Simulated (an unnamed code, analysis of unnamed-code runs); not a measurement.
# Li9S3N (Pm-3m): H_i (bond centre, by N), q = +1, part 2 of 2

How does the lattice of Li9S3N (Pm-3m) respond to H_i (bond centre, by N) at charge +1, and which states lie at the filling edge? The model is a cell of 104 host atoms with 1 H put in.

unnamed code; plane-wave PAW DFT, PBEsol; relaxation and single points of a defect supercell at fixed charge in a uniform background.

So far: The structure; Relaxing the atoms, PBEsol.

## Step 3: Levels and charges at this geometry

Level of this step: plane-wave PAW DFT, PBEsol; single point of a charged defect supercell on the structure relaxed with PBEsol (unnamed code).

This run also reports how far each state near the gap is spread.

qp1.point/input.yaml

```yaml
crystal:
  checkpoint: "../qp1.relax_smeared.run"
  host: checkpoint
total_charge: 1
basis:
  ecutwfc: 420
  xc_grid: 2
hamiltonian:
  xc: pbesol
kpoints:
  mp_grid: { grid: [1, 1, 1] }
scf:
  occupations: { method: fermi_dirac, width: 0.01 }
  max_iter: 60
output:
  forces: true
  eigenvalues: true
  charged_corrections:
    epsilon: 4.54
    static_epsilon: 11.18
    defect_position: [0.554215, 0.554215, 0.554215]
  eigenstates: { localisation: true }
  populations: true
  band_densities: [{ bands: [v1, v1] }, { bands: [c1, c1] }]
  write_density: true
  write_potential: true
  volumetric_format: npy
  elf: true
checkpoint:
  read: "../qp1.relax_smeared.run"
  write: "../qp1.point.run"
  compress: false
  write_wavefunctions: false
  write_every: 100000
```

Started as:

```bash
> dft run input.yaml --threads 4 --pin off --max-ram 7536MiB --backend cpu --events-out ev --progress --plain --runs-dir out
```

Numbers of over 12 decimals in the logs are rounded to 6 here.

The log of the run:

```text
[...]
Warning: the atoms were moved onto the symmetric positions of the space group found under crystal.symmetry.tolerance 1.0e-5 (fractional; [...]
Warning: checkpoint.read: the run can stay near the saved state's solution: 86 site(s) moved relative to the saved geometry (max |Δs| = 5.160e-6 fractional); [...]
crystal.checkpoint: the structure is that of <dir>, a `relax` run, at its step 10: its result, under pbesol at a charge of 1 e; 105 atoms read, 0 with a starting moment; crystal.structure_sha256 for this input is
[...]
Crystal: 105 atoms, lattice volume = 1298.402 Å³
Basis set: ecut = 420 eV, 25413 PW (Γ), exchange–correlation on 150×150×150 points (8 copies of the dense FFT grid, shifted against one another)
Bands: 305, of which v1, the nominal top of the filled ones, is band 200 counted from 1 (199 counted from 0)
Symmetry: 2 space group operations
[...]
k-points: 1
[...]
iter 1 solved again at ethr=2.84e-8 eV; its pass at ethr=3.10e-3 eV (dr2=1.14e-4 eV) is discarded
[...]
SCF iter   6: F=-39012.429707 eV  HF=-39012.429707 eV  |F-HF|=0.00e0  |Δ(HF+E_count)|=  7.28e-12  Δρ=3.49e-8  dr2=8.56e-12  ethr=1.00e-12  ⟨swp⟩=4.0  Hψ=916  notcnv=0
SCF 1 converged in 6 iterations: F = -39012.429707 eV  dr2 = 8.56e-12
[...]
SCF converged after 6 iterations
Free energy (F): -39012.429707 eV
[...]
Internal energy: -39012.429707 eV  (E = F + TS)
E sigma→0 (E₀):  -39012.429707 eV
Fermi energy:    4.903509 eV
[...]
--- Forces (eV/Å), atoms counted from 1 ---
  atom   1  Li     0.00061367    -0.00023806    -0.00024985
  atom   2  Li    -0.00041390     0.00010518     0.00010518
  [... 16 atoms left out ...]
  atom  19  Li     0.00092618    -0.00098633     0.00088348
  [... 7 atoms left out ...]
  atom  27  Li     0.00092618     0.00088348    -0.00098633
  [... 16 atoms left out ...]
  atom  44  Li     0.00022258     0.00100169     0.00100169
  [... 15 atoms left out ...]
  atom  60  Li     0.00009999    -0.00113941    -0.00113941
  [... 8 atoms left out ...]
  atom  69  Li     0.00010037    -0.00070942     0.00094667
  [... 17 atoms left out ...]
  atom  87  Li     0.00010037     0.00094667    -0.00070942
  [... 5 atoms left out ...]
  atom  93  Li    -0.00075591    -0.00004745    -0.00004745
  [... 9 atoms left out ...]
  atom 103  S     -0.00040028     0.00020666    -0.00084369
  atom 104  N     -0.00290436     0.00022752     0.00022752
  atom 105  H      0.00129500    -0.00105913    -0.00105913
  max |Σ_I F_I| component: 1.79e-5 eV/Å
--- Charged-cell corrections in eV (Makov–Payne, q = +1.000 e, ε = 4.540 of the electrons, 11.180 with the ions) ---
[...]
E_corr1          = +0.412447  (monopole, q²α_M/2εL)
  F Makov-Payne    = n/a  (the rows are of the electrons' constant alone; dft place-levels tells what screens the charge)
[...]
--- Band table (eV) ---
[...]
--- Löwdin populations: 105 sites ---
  site symbol       q [e]
     0     Li      2.3578
     1     Li      2.3571
  [... 16 atoms left out ...]
    18     Li      2.3484
  [... 7 atoms left out ...]
    26     Li      2.3484
  [... 16 atoms left out ...]
    43     Li      2.3484
  [... 15 atoms left out ...]
    59     Li      2.3438
  [... 8 atoms left out ...]
    68     Li      2.3437
  [... 17 atoms left out ...]
    86     Li      2.3437
  [... 5 atoms left out ...]
    92     Li      2.3437
  [... 9 atoms left out ...]
   102      S      7.0858
   103      N      6.3654
   104      H      0.8525
  spilling = 0.015425 (of n_electrons = 400.000000)
--- Band densities, each state counted as filled ---
  window                                       electrons  max residual (eV)  cut levels
  bands: [v1, v1]                               2.000000             2.3e-9           1
  bands: [c1, c1]                               2.000000             1.2e-7           0
```

Run time: 17 s. Hardware: 4 threads of Arm Neoverse V2, shared host; peak memory 1.5 GiB.

States next to the filling edge at the first k-point, on the run's own zero (eigenstates.tsv). The participation number counts the atoms that a state is spread over, of 105; bands count from 0.

| spin | band | energy (eV) | occupation | participation | largest share on | share |
| --- | --- | --- | --- | --- | --- | --- |
| both | 194 | 3.610 | 2.00 | 10.5 | N65 | 0.24 |
| both | 195 | 3.622 | 2.00 | 12.3 | N26 | 0.16 |
| both | 196 | 3.622 | 2.00 | 12.3 | N26 | 0.16 |
| both | 197 | 3.741 | 2.00 | 16.8 | N52 | 0.13 |
| both | 198 | 3.748 | 2.00 | 17.7 | N52 | 0.12 |
| both | 199 | 3.748 | 2.00 | 17.7 | N52 | 0.12 |
| both | 200 | 6.050 | 0.00 | 84.4 | H105 | 0.03 |
| both | 201 | 6.098 | 0.00 | 87.8 | Li3 | 0.01 |
| both | 202 | 6.519 | 0.00 | 61.9 | Li98 | 0.03 |
| both | 203 | 7.259 | 0.00 | 65.2 | H105 | 0.06 |
| both | 204 | 7.523 | 0.00 | 78.7 | Li2 | 0.02 |

Under PBEsol at the zone centre alone, the highest filled state is spread over 18 of 105 atoms, and the lowest empty one, 2.30 eV above it, is spread over 84 of 105 atoms.

Valence electrons by atom (Löwdin), nearest atoms first, with the excess over far atoms of the same element, which can also hold differences between inequivalent host sites (the log counts sites from 0):

| atom | distance from the centre (Å) | electrons | excess |
| --- | --- | --- | --- |
| H105 | 0.94 | 0.852 | - |
| N104 | 1.02 | 6.365 | -0.310 |
| Li93 | 1.23 | 2.344 | -0.014 |
| Li44 | 2.02 | 2.348 | -0.009 |
| Li69 | 2.15 | 2.344 | -0.014 |
| Li87 | 2.16 | 2.344 | -0.014 |
| Li19 | 2.64 | 2.348 | -0.009 |
| Li27 | 2.64 | 2.348 | -0.009 |

Smooth density of the highest filled band in the bc plane at fractional x = 0.554, through the centre, with atoms of H within 0.45 Å of it.

Values in units of 1e-2 Å⁻³, 13 rows by 16 columns, each cell a mean:
```
0.5 0.3 0.1 0.0 0.0 0.1 0.7 1.8 1.9 1.1 0.2 0.0 0.0 0.0 0.2 0.5
0.2 0.1 0.0 0.0 0.1 0.0 0.2 0.5 0.6 0.3 0.0 0.0 0.0 0.0 0.0 0.1
0.0 0.0 0.0 0.1 0.2 0.1 0.0 0.0 0.1 0.0 0.1 0.2 0.1 0.0 0.0 0.0
0.0 0.0 0.1 0.2 0.1 0.1 0.0 0.0 0.0 0.0 0.0 0.1 0.2 0.1 0.0 0.0
0.3 0.1 0.0 0.1 0.0 0.0 0.0 0.0 0.0 0.0 0.0 0.0 0.1 0.0 0.1 0.3
1.7 0.9 0.2 0.0 0.0 0.0 0.0 0.0 0.0 0.0 0.0 0.0 0.0 0.1 0.6 1.5
1.9 1.4 0.3 0.0 0.0 0.0 0.0 0.0 0.0 0.0 0.0 0.0 0.0 0.2 1.0 2.1
1.3 0.7 0.1 0.0 0.0 0.0 0.0 0.0 0.0 0.0 0.0 0.0 0.0 0.1 0.4 1.2
0.2 0.1 0.0 0.1 0.1 0.0 0.0 0.0 0.0 0.0 0.0 0.0 0.1 0.1 0.0 0.2
0.0 0.0 0.1 0.2 0.1 0.1 0.0 0.0 0.0 0.0 0.1 0.1 0.1 0.1 0.0 0.0
0.0 0.0 0.0 0.1 0.2 0.1 0.0 0.1 0.1 0.0 0.1 0.2 0.1 0.0 0.0 0.0
0.2 0.1 0.0 0.0 0.0 0.0 0.3 0.8 0.9 0.4 0.1 0.0 0.0 0.0 0.1 0.2
0.5 0.4 0.1 0.0 0.0 0.2 0.9 1.9 1.9 1.2 0.3 0.0 0.0 0.0 0.2 0.5
```
Columns run along b (10.9 Å), rows up along c (10.9 Å). Atoms in or near the plane, at fractional coordinates: H at (0.50, 0.50).

Smooth density of the lowest empty band in the bc plane at fractional x = 0.554, through the centre, with atoms of H within 0.45 Å of it.

Values in units of 1e-3 Å⁻³, 13 rows by 16 columns, each cell a mean:
```
0.2 0.2 1.1 1.8 1.9 1.4 0.5 0.1 0.1 0.2 1.1 1.8 1.9 1.4 0.4 0.1
0.5 1.2 1.5 0.8 0.7 1.3 1.5 0.6 0.5 1.2 1.5 0.8 0.7 1.3 1.5 0.7
1.8 1.5 0.5 1.0 1.7 0.3 1.2 1.6 1.6 1.4 0.5 1.1 1.6 0.3 1.3 1.7
2.0 1.5 0.4 1.8 2.7 0.3 1.2 1.8 1.9 1.5 0.4 1.8 2.7 0.3 1.2 1.9
0.9 1.5 1.3 0.4 0.4 1.1 1.5 0.9 0.9 1.3 1.3 0.5 0.4 0.9 1.6 1.0
0.1 0.4 1.2 1.6 1.7 1.4 0.7 1.1 1.5 0.7 1.2 1.6 1.6 1.3 0.6 0.1
0.2 0.1 0.8 1.7 1.9 1.1 0.6 3.6 5.7 0.7 0.9 1.8 1.9 1.1 0.2 0.2
0.2 0.7 1.4 1.4 1.4 1.4 0.9 0.7 0.8 0.7 1.4 1.4 1.4 1.4 1.0 0.2
1.2 1.6 1.0 0.3 0.4 0.7 1.5 1.2 1.1 1.4 1.1 0.4 0.4 0.6 1.6 1.3
2.1 1.5 0.3 2.2 3.4 0.3 1.1 1.9 1.9 1.4 0.3 2.3 3.3 0.3 1.2 2.0
1.5 1.5 0.7 0.6 0.9 0.4 1.3 1.4 1.4 1.4 0.7 0.6 0.8 0.4 1.4 1.5
0.3 1.0 1.6 1.2 1.1 1.5 1.3 0.4 0.3 0.9 1.6 1.2 1.1 1.5 1.3 0.4
0.3 0.1 0.9 1.8 2.0 1.3 0.3 0.1 0.2 0.2 1.0 1.9 2.0 1.3 0.3 0.2
```
Columns run along b (10.9 Å), rows up along c (10.9 Å). Atoms in or near the plane, at fractional coordinates: H at (0.50, 0.50).

ELF in the bc plane at fractional x = 0.554, through the centre, with atoms of H within 0.45 Å of it. It is the smooth field of the valence electrons, not physical close to the nuclei.

Values, 13 rows by 16 columns, each cell a mean:
```
0.76 0.39 0.10 0.06 0.06 0.07 0.27 0.69 0.77 0.39 0.10 0.06 0.06 0.06 0.27 0.68
0.31 0.09 0.11 0.41 0.47 0.16 0.10 0.20 0.31 0.08 0.10 0.40 0.47 0.16 0.11 0.20
0.07 0.09 0.56 0.83 0.83 0.69 0.18 0.06 0.07 0.09 0.54 0.83 0.83 0.71 0.18 0.06
0.06 0.12 0.65 0.84 0.83 0.74 0.22 0.06 0.06 0.12 0.60 0.84 0.83 0.77 0.24 0.06
0.20 0.07 0.17 0.57 0.61 0.21 0.07 0.11 0.16 0.05 0.13 0.53 0.63 0.28 0.08 0.12
0.68 0.26 0.07 0.08 0.09 0.04 0.17 0.55 0.61 0.28 0.06 0.07 0.09 0.05 0.18 0.57
0.81 0.63 0.19 0.07 0.06 0.09 0.41 0.73 0.78 0.53 0.15 0.06 0.07 0.12 0.49 0.80
0.58 0.17 0.06 0.13 0.16 0.04 0.12 0.43 0.51 0.18 0.05 0.12 0.16 0.05 0.13 0.44
0.13 0.05 0.28 0.71 0.74 0.35 0.07 0.07 0.10 0.04 0.22 0.67 0.75 0.43 0.08 0.08
0.06 0.14 0.68 0.83 0.82 0.78 0.27 0.06 0.06 0.14 0.66 0.84 0.81 0.79 0.28 0.06
0.08 0.06 0.43 0.80 0.82 0.58 0.12 0.07 0.09 0.06 0.42 0.80 0.82 0.60 0.12 0.06
0.43 0.12 0.07 0.25 0.31 0.08 0.11 0.31 0.44 0.11 0.07 0.25 0.31 0.08 0.12 0.30
0.80 0.53 0.15 0.06 0.06 0.10 0.39 0.77 0.80 0.53 0.15 0.06 0.06 0.09 0.39 0.76
```
Columns run along b (10.9 Å), rows up along c (10.9 Å). Atoms in or near the plane, at fractional coordinates: H at (0.50, 0.50).

From the caveats of place-levels on the PBEsol run of this state at the zone centre alone, each cut to its opening words:

- charge +1: it parts from the run at its places by a charge that spreads by about 4.3 Å along one vector (1.9 Å or more is wide), by its potential at epsilon 4.54, taken [...]
- charge +1: its only k-point is the zone centre, where a defect's energies can be off by tenths of an eV or more
- charge +1: its displacements don't fall off away from the defect: farther atoms stand 0.011 Å off the host's places

## Step 4: Results

```yaml
charge: +1
total_moment: none, the run has no spin polarisation
energy_gained_in_the_first_finished_relaxation_of_this_state_as_set_up: 2.93 eV, from the start as set up
largest_displacement_from_the_places_given_at_the_start: 0.94 Å
neighbours_of_h105: N 1.04, Li 1.89, Li 1.89, Li 1.89, Li 1.90, Li 2.84, Li 2.84, Li 2.84, Li 2.84 Å
highest_filled_state_at_the_first_k_point: spread over 18 of 105 atoms
lowest_empty_state_at_the_first_k_point: 2.30 eV above it, spread over 84 of 105 atoms
```

In words: At charge +1 the cell relaxes by 2.93 eV from its start (a figure that depends in part on that start) in its first finished relaxation; after the last one (PBEsol) atoms stand up to 0.94 Å from the places given at the start; at the first k-point the highest filled state is spread over 18 of 105 atoms and the lowest empty one lies 2.30 eV above it. place-levels (PBEsol) holds charge +1 at 0 μB, and puts (+1/0) at 2.08 eV above the valence top, with a gap of 2.37 eV. The energy fell by 2.928 eV from the randomly displaced start; against the sites as typed, H105 ends farthest off, by 0.94 Å, once the mean shift is taken out. H105 ends 0.94 Å from where it was put, so the defect's name tells the start alone. Against a neutral run at the same places, place-levels reads the difference in charge as wide (4.31 Å where it is widest against the cell, wide from 1.89 Å); the carrier so read can be that of either run. What this leaves open: sampling at the zone centre alone can move energies of charged and open-shell states by tenths of an eV or more in cells of this size; PBEsol makes the gap too small and tends to spread out bound carriers.

[Logs are printed without paths, hosts, clocks, repeated set-up lines and the standing remarks that a program may print on its own settings, such as how far it seeks lower states.]

[Hosts, paths, dates, database ids (printed as entryN), source tags and the programs' standing remarks are cut or masked in the printed files.]

[A defect's name tells the site on which it was built; relaxed atoms can leave that site.]

[For some hosts the program warned that the k-mesh of the response run may be too coarse for force constants and the static dielectric constant; such warnings are not shown here.]
